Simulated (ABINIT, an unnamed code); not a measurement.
# AlAs (F-43m): third-order response, part 2 of 3

Which lines does AlAs (F-43m) show in Raman and infrared spectra?

ABINIT 10.8.3; DFT LDA, scalar-relativistic, plane waves, PseudoDojo norm-conserving pseudopotentials.

So far. Step 3 (Self-consistent run for the response): The cell stands at -11 GPa: the relaxation ran with a smoothed cutoff, and the difference is a stress of the finite basis. A stress of this size shows a cutoff too low for these files. The relaxed cell has a = 5.627 Å (conventional setting).

## (6) Modes with the sum rule

anaddb reads the merged derivatives, imposes the acoustic sum rule and charge neutrality, and adds the LO-TO term along chosen directions.

The input, anaddb.abi:

```
ddb_filepath "gamma_DDB"
output_file "anaddb.abo"
outdata_prefix "anaddb"
asr 1
chneut 1
enunit 2
eivec 1
nph1l 1
qph1l 0.0 0.0 0.0 1.0
dieflag 1
nph2l 3
qph2l 
    1.0 0.0 0.0 0.0
    0.0 0.0 1.0 0.0
    1.0 1.0 1.0 0.0
nlflag 1
ramansr 1
alphon 1
prtmbm 1
```

The input, mrgddb.in:

```
gamma_DDB
merged
3
dfpt_gammao_DS2_DDB
dfpt_gammao_DS3_DDB
gso_DDB
```

The run is started by

```sh
$ mrgddb < mrgddb.in > mrgddb.log
$ OMP_NUM_THREADS=1 anaddb anaddb.abi > anaddb.log
```

anaddb.abo, the main output file:

```text
[banners, grids, parts of the stress and lines that vanish by symmetry left out]
-outvars_anaddb: echo values of input variables ----------------------

 Flags :
[...]
Dielectric Tensor and Effective Charges
[...]
Effective charge tensors after
[...]
1          1       -0.000000001       -0.000000000       -0.000000000
[...]
1          2        0.000000001       -0.000000001       -0.112685461
[...]
1          3       -0.000000001       -0.112685461       -0.000000001
[...]
2          1        0.000000001        0.000000000        0.000000000
[...]
2          2       -0.000000001        0.000000001        0.112685461
[...]
2          3        0.000000001        0.112685461        0.000000001
[...]
Phonon wavevector (reduced coordinates) :  0.00000  0.00000  0.00000
 Phonon energies in Hartree :
[...]
Phonon energies in meV     :
-  0.000000E+00  0.000000E+00  0.000000E+00  4.443691E+01  4.443691E+01
-  4.443691E+01
 Phonon frequencies in cm-1    :
-  0.000000E+00  0.000000E+00  0.000000E+00  3.584078E+02  3.584078E+02
-  3.584078E+02
 Phonon frequencies in Thz     :
-  0.000000E+00  0.000000E+00  0.000000E+00  1.074480E+01  1.074480E+01
-  1.074480E+01
 Phonon energies in Kelvin  :
-  0.000000E+00  0.000000E+00  0.000000E+00  5.156689E+02  5.156689E+02
-  5.156689E+02
[...]
-  1  0.00000000E+00  0.00000000E+00 -2.32020414E-03
-     0.00000000E+00  0.00000000E+00  0.00000000E+00
-  2  0.00000000E+00  0.00000000E+00 -2.32020408E-03
-     0.00000000E+00  0.00000000E+00  0.00000000E+00
[...]
-  1  0.00000000E+00 -2.32020414E-03  0.00000000E+00
-     0.00000000E+00  0.00000000E+00  0.00000000E+00
-  2  0.00000000E+00 -2.32020408E-03  0.00000000E+00
-     0.00000000E+00  0.00000000E+00  0.00000000E+00
[...]
-  1  2.32020414E-03  0.00000000E+00  0.00000000E+00
-     0.00000000E+00  0.00000000E+00  0.00000000E+00
-  2  2.32020408E-03  0.00000000E+00  0.00000000E+00
-     0.00000000E+00  0.00000000E+00  0.00000000E+00
[...]
-  1  0.00000000E+00 -2.26101960E-07 -3.86630686E-03
-     0.00000000E+00  0.00000000E+00  0.00000000E+00
-  2  0.00000000E+00  0.00000000E+00  1.39237451E-03
-     0.00000000E+00  0.00000000E+00  0.00000000E+00
[...]
-  1  0.00000000E+00  3.86630686E-03 -2.26100712E-07
-     0.00000000E+00  0.00000000E+00  0.00000000E+00
-  2  0.00000000E+00 -1.39237451E-03  0.00000000E+00
-     0.00000000E+00  0.00000000E+00  0.00000000E+00
[...]
-  1  3.86630686E-03  0.00000000E+00  0.00000000E+00
-     0.00000000E+00  0.00000000E+00  0.00000000E+00
-  2 -1.39237451E-03  0.00000000E+00  0.00000000E+00
-     0.00000000E+00  0.00000000E+00  0.00000000E+00
[...]
-     1          0.000000    -0.000000    -0.000000     0.000000
-     2          0.000000    -0.000000     0.000000     0.000000
-     3          0.000000    -0.000000    -0.000000     0.000000
-     4         -0.000000    -0.000000    -2.760560     2.760560
-     5         -0.000000     2.760560    -0.000000     2.760560
-     6          2.760560     0.000000     0.000000     2.760560
[...]
-   1     Real    0.0000E+00  0.0000E+00  0.0000E+00  0.0000E+00  0.0000E+00  0.0000E+00  0.0000E+00
[...]
-   2     Real    0.0000E+00  0.0000E+00  0.0000E+00  0.0000E+00  0.0000E+00  0.0000E+00  0.0000E+00
[...]
-   3     Real    0.0000E+00  0.0000E+00  0.0000E+00  0.0000E+00  0.0000E+00  0.0000E+00  0.0000E+00
[...]
-   4     Real    0.0000E+00  0.0000E+00  1.2869E-04  0.0000E+00  0.0000E+00  0.0000E+00  1.2869E-04
[...]
-   5     Real    0.0000E+00  1.2869E-04  0.0000E+00  0.0000E+00  0.0000E+00  0.0000E+00  1.2869E-04
[...]
-   6     Real    1.2869E-04  0.0000E+00  0.0000E+00  0.0000E+00  0.0000E+00  0.0000E+00  1.2869E-04
[...]
-         0.000000000       0.000000000       0.000000000
-         0.000000000       0.000000000       0.000000000
[...]
Phonon at Gamma, with non-analyticity in the
[...]
Phonon energies in Hartree :
[...]
Phonon energies in meV     :
-  0.000000E+00  0.000000E+00  0.000000E+00  4.443691E+01  4.443691E+01
-  4.872942E+01
 Phonon frequencies in cm-1    :
-  0.000000E+00  0.000000E+00  0.000000E+00  3.584078E+02  3.584078E+02
-  3.930293E+02
 Phonon frequencies in Thz     :
-  0.000000E+00  0.000000E+00  0.000000E+00  1.074480E+01  1.074480E+01
-  1.178272E+01
 Phonon energies in Kelvin  :
-  0.000000E+00  0.000000E+00  0.000000E+00  5.156689E+02  5.156689E+02
-  5.654814E+02
[...]
-  1  0.00000000E+00  0.00000000E+00 -2.32020414E-03
[...]
-  2  0.00000000E+00  0.00000000E+00 -2.32020408E-03
[...]
Phonon at Gamma, with non-analyticity in the
[...]
Phonon energies in Hartree :
[...]
Phonon energies in meV     :
-  0.000000E+00  0.000000E+00  0.000000E+00  4.443691E+01  4.443691E+01
-  4.872942E+01
 Phonon frequencies in cm-1    :
-  0.000000E+00  0.000000E+00  0.000000E+00  3.584078E+02  3.584078E+02
-  3.930293E+02
 Phonon frequencies in Thz     :
-  0.000000E+00  0.000000E+00  0.000000E+00  1.074480E+01  1.074480E+01
-  1.178272E+01
 Phonon energies in Kelvin  :
-  0.000000E+00  0.000000E+00  0.000000E+00  5.156689E+02  5.156689E+02
-  5.654814E+02
[...]
Phonon at Gamma, with non-analyticity in the
[...]
Phonon energies in Hartree :
[...]
Phonon energies in meV     :
-  0.000000E+00  0.000000E+00  0.000000E+00  4.443691E+01  4.443691E+01
-  4.872942E+01
 Phonon frequencies in cm-1    :
-  0.000000E+00  0.000000E+00  0.000000E+00  3.584078E+02  3.584078E+02
-  3.930293E+02
 Phonon frequencies in Thz     :
-  0.000000E+00  0.000000E+00  0.000000E+00  1.074480E+01  1.074480E+01
-  1.178272E+01
 Phonon energies in Kelvin  :
-  0.000000E+00  0.000000E+00  0.000000E+00  5.156689E+02  5.156689E+02
-  5.654814E+02
[...]
-  1  0.00000000E+00 -2.32020414E-03  0.00000000E+00
[...]
-  2  0.00000000E+00 -2.32020408E-03  0.00000000E+00
[...]
-  1  2.32020414E-03  0.00000000E+00  0.00000000E+00
[...]
-  2  2.32020408E-03  0.00000000E+00  0.00000000E+00
[...]
-  1  5.69144217E-04  2.40452077E-03 -2.97366499E-03
[...]
-  2 -2.04966115E-04 -8.65940947E-04  1.07090706E-03
[...]
-  1  3.10509700E-03 -2.04544185E-03 -1.05965515E-03
[...]
-  2 -1.11823972E-03  7.36625723E-04  3.81613997E-04
[...]
-        -0.000000000       0.000000000      -0.000000000
-        -0.000000000      -0.000000000       0.000000000
[...]
-         0.000000000       0.007900824      -0.006388647
-         0.007900824      -0.000000000      -0.001512177
-        -0.006388647      -0.001512177       0.000000000
[...]
-        -0.000000000       0.002815431       0.005434599
-         0.002815431       0.000000000      -0.008250030
-         0.005434599      -0.008250030       0.000000000
[...]
Direction                     Dielectric constant
[...]
0.00000   0.00000   1.00000     11.98172598
   1.00000   1.00000   1.00000     11.98172598
-
```

This step gave:

```
mean static dielectric constant      : 11.98
highest mode moved by the LO-TO term : 393.0 cm⁻¹
```

No LO-TO term; unit eigenvectors of the mass-weighted matrix, from anaddb's displacements. Modes at Γ, with each element's share of the kinetic energy:

```tsv
mode	frequency (cm⁻¹)	symmetry	Al %	As %
1	0.0	acoustic	26	74
2	0.0	acoustic	26	74
3	0.0	acoustic	26	74
4	358.4	T2	74	26
5	358.4	T2	74	26
6	358.4	T2	74	26
```

Displacements in mode 6 (358.4 cm⁻¹), the largest set to 1:
```
Al1  1.00  0.00  0.00
As2 -0.36  0.00  0.00
```

Trace of the oscillator strength, degenerate modes summed. Infrared lines, with heights relative to the strongest:

```tsv
position (cm⁻¹)	lines merged	IR intensity, relative
358	3	100
```

From anaddb's Raman susceptibilities, degenerate modes summed; transverse modes, the longitudinal lines of polar modes are not listed. Raman lines, with heights relative to the strongest:

```tsv
position (cm⁻¹)	lines merged	Raman activity (Å⁴/amu), powder, relative
358	3	100
```

Static dielectric tensor (ions relaxed, fixed cell):

```
11.98  0.00  0.00
 0.00 11.98  0.00
 0.00  0.00 11.98
```

Non-linear optical d (pm/V). Tensor:

```tsv
field along	xx	yy	zz	yz	xz	xy
x	0	0	0	34.3	0	0
y	0	0	0	0	34.3	0
z	0	0	0	0	0	34.3
```

Before neutrality was imposed the Born charges missed it by 0.082 e, so ε₀, the LO modes and the intensities above are not converged in mesh or cutoff.

(Continued in part 3 of 3.)

[Host names and launcher messages were left out of these logs when they were recorded.]

[Logs are printed without paths, hosts, clocks, repeated set-up lines and the standing remarks that a program may print on its own settings, such as how far it seeks lower states.]

[Hosts, paths, dates, database ids (printed as entryN), source tags and the programs' standing remarks are cut or masked in the printed files.]
